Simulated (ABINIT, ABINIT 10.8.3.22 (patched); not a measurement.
**CaS (Oldhamite): RPA correlation energy against the basis**

Aim: the RPA correlation energy of CaS (Oldhamite) as bands and response cutoff rise.

Main program and level: ABINIT 10.8.3.22 (patched build); LDA and many-body steps on it, plane waves.

Most raw output is cut from this account.

The database entry behind the starting cell differs from later determinations by our own check (0.1 to 0.3 % short, probably kX units), so it need not match the best structure at ambient conditions.

**1. Starting point**

Symmetry: Fm-3m, No. 225, cubic system. Conventional cell: a = 5.686 Å, b = 5.686 Å, c = 5.686 Å, α = 90.00°, β = 90.00°, γ = 90.00°. Ca has 6 S at 2.84 Å nearest. S has 6 Ca at 2.84 Å nearest. Farther neighbours and most contacts between anions are not listed.

The cell and positions come from the Crystallography Open Database and are kept as given unless a step says otherwise.

**2. Empty states on the mesh, 4×4×4 mesh, 217 bands**

This step: ABINIT 10.8.3.22 (patched build); DFT, LDA, plane waves, norm-conserving pseudopotentials.

The sums over transitions need many empty states on a uniform mesh; this step solves for them.

run.abi

```
acell 3*1.0 Angstrom
rprim 
  -0.000000000000 2.843000000000 2.843000000000
  2.843000000000 -0.000000000000 2.843000000000
  2.843000000000 2.843000000000 -0.000000000000
ntypat 2
znucl 20 16
natom 2
typat 1 2
xred 
  0.000000000000 0.000000000000 0.000000000000
  0.500000000000 0.500000000000 0.500000000000
pp_dirpath "pseudos"
pseudos "Ca.upf, S.upf"
ecut 30
ngkpt 4 4 4
nshiftk 1
shiftk 0 0 0
kptopt 1
chksymbreak 0
iscf -2
irdden 1
istwfk *1
nband 217
nbdbuf 18
tolwfr 1e-09
nstep 60
prtvol 0
indata_prefix "in"
outdata_prefix "out"
tmpdata_prefix "tmp"
```

Started as:

```bash
abinit run.abi > log
```

The job ended after 2.9 min (1 MPI rank of Arm Neoverse V1, shared host; peak memory 0.13 GiB).

Numbers from this step:

```yaml
gap: 2.141 eV
k_of_the_valence_top: 0, 0, 0
k_of_the_conduction_bottom: 0.5, 0.5, 0
least_direct_gap: 2.965 eV
k_points_computed: 8
lowest_point_of_the_top_converged_band_above_the_valence_top: 136.0485 eV
```

On this mesh the gap is 2.141 eV.

The density comes from a self-consistent run that is not shown.

**3. RPA energy: 4×4×4 mesh, 39 bands, screening to 54.4 eV**

The RPA dielectric matrix is built and inverted for each q.

This step: RPA screening on LDA, plane waves, norm-conserving pseudopotentials.

run.abi, as its differences from that of step 2:

```diff
@@ -20,10 +20,15 @@
 chksymbreak 0
-iscf -2
-irdden 1
 istwfk *1
-nband 217
-nbdbuf 18
-tolwfr 1e-09
-nstep 60
-prtvol 0
+occopt 1
+irdwfk 1
+optdriver 3
+nband 39
+ecuteps 2
+inclvkb 2
+awtr 1
+symchi 1
+gwcalctyp 1
+nfreqre 0
+nfreqim 8
+gwrpacorr 1
 indata_prefix "in"
```

Started as:

```bash
abinit run.abi > log
```

It took 12 s on 1 MPI rank; peak memory 0.14 GiB.

Numbers from this step:

| Item | Value |
| --- | --- |
| ε∞ with local fields, on this mesh, along the program's q direction | 5.430 |
| the same without local fields | 6.321 |
| plasma frequency | 21.91 eV |
| plane waves in the screening matrix | 51 |
| RPA correlation energy | -11.36 eV |

Local fields lower ε∞ by 14 %. On a Γ-centred mesh this coarse the value itself is usually too large, while a short band sum pulls it down.

**4. RPA energy: 4×4×4 mesh, 75 bands, screening to 89.8 eV**

run.abi, as its differences from that of step 3:

```diff
@@ -24,4 +24,4 @@
 optdriver 3
-nband 39
-ecuteps 2
+nband 75
+ecuteps 3.3
 inclvkb 2
```

Started as:

```bash
abinit run.abi > log
```

Elapsed: 33 s, on 1 MPI rank; peak memory 0.23 GiB.

This step gave:

| Item | Value |
| --- | --- |
| ε∞ with local fields, on this mesh, along the program's q direction | 5.426 |
| the same without local fields | 6.325 |
| plasma frequency | 21.91 eV |
| plane waves in the screening matrix | 89 |
| RPA correlation energy | -15.30 eV |

**5. RPA energy: 4×4×4 mesh, 132 bands, screening to 136.1 eV**

run.abi, as its differences from that of step 4:

```diff
@@ -24,4 +24,4 @@
 optdriver 3
-nband 75
-ecuteps 3.3
+nband 132
+ecuteps 5
 inclvkb 2
```

Started as:

```bash
abinit run.abi > log
```

The job ended after 1.7 min (1 MPI rank; peak memory 0.36 GiB).

Numbers from this step:

- ε∞ with local fields, on this mesh, along the program's q direction: 5.427
- the same without local fields: 6.327
- plasma frequency: 21.91 eV
- plane waves in the screening matrix: 169
- RPA correlation energy: -19.15 eV

**6. RPA energy: 4×4×4 mesh, 199 bands, screening to 179.6 eV**

run.abi, as its differences from that of step 5:

```diff
@@ -24,4 +24,4 @@
 optdriver 3
-nband 132
-ecuteps 5
+nband 199
+ecuteps 6.6
 inclvkb 2
```

Started as:

```bash
abinit run.abi > log
```

Wall time 5.1 min (1 MPI rank); peak memory 0.62 GiB.

Numbers from this step:

- ε∞ with local fields, on this mesh, along the program's q direction: 5.427
- the same without local fields: 6.327
- plasma frequency: 21.91 eV
- plane waves in the screening matrix: 259
- RPA correlation energy: -21.25 eV

**7. RPA energy: 4×4×4 mesh, 75 bands, screening to 136.1 eV, 2 frequencies**

run.abi, as its differences from that of step 6:

```diff
@@ -24,4 +24,4 @@
 optdriver 3
-nband 199
-ecuteps 6.6
+nband 75
+ecuteps 5
 inclvkb 2
@@ -31,3 +31,3 @@
 nfreqre 0
-nfreqim 8
+nfreqim 2
 gwrpacorr 1
```

Started as:

```bash
abinit run.abi > log
```

Elapsed: 33 s, on 1 MPI rank; peak memory 0.23 GiB.

This step gave:

| Property | Result |
| --- | --- |
| ε∞ with local fields, on this mesh, along the program's q direction | 5.423 |
| the same without local fields | 6.325 |
| plasma frequency | 21.91 eV |
| plane waves in the screening matrix | 169 |
| RPA correlation energy | -17.14 eV |

**8. The rungs together**

Times are wall times on 1 MPI rank of Arm Neoverse V1, shared host, good to a factor of about two.

```
bands  cutoff (eV)  plane waves  frequencies  E_c (eV/atom)     time
   39         54.4           51            8         -5.681     12 s
   75         89.8           89            8         -7.651     33 s
  132        136.1          169            8         -9.575  1.7 min
  199        179.6          259            8        -10.625  5.1 min
   75        136.1          169            2         -8.570     33 s
```

**9. Outcome**

| Quantity | Value |
| --- | --- |
| 4×4×4 mesh, 39 bands, screening to 54.4 eV | -5.681 eV/atom |
| 4×4×4 mesh, 75 bands, screening to 89.8 eV | -7.651 eV/atom |
| 4×4×4 mesh, 132 bands, screening to 136.1 eV | -9.575 eV/atom |
| 4×4×4 mesh, 199 bands, screening to 179.6 eV | -10.625 eV/atom |
| limit by the two highest rungs | -12.66 eV/atom |

**Reading.** Rows off the diagonal of bands and cutoff are checks and stay out of the ladder. The energy is still falling: −1.049 eV/atom over the last rung. A line in cutoff^(−3/2) puts the limit near -12.66 eV/atom, 19 % beyond the top rung; the pair below gives -11.80, so the estimate is rough. The value holds the valence electrons of these pseudopotentials alone, on one mesh; differences between structures converge far faster than the total.

[Paths, hosts, dates, memory and timing lines, banners, echoed tables and standing remarks are left out of the program output.]

[Logs are printed without paths, hosts, clocks, repeated set-up lines and the standing remarks that a program may print on its own settings, such as how far it seeks lower states.]

[Runs of the session that timed out or met a known fault of the program may be left out.]

[Hosts, paths, dates, database ids (printed as entryN), source tags and the programs' standing remarks are cut or masked in the printed files.]

[G0W0 gaps are taken among the corrected bands and points alone; a level outside them can change the order at an edge.]

[Where the unnamed code stands beside ABINIT at settings called matched, ABINIT's density can come from a denser mesh and the files from another edition; pairs whose starting gaps differed by over 0.03 eV were left out, so agreement reads better than it is.]
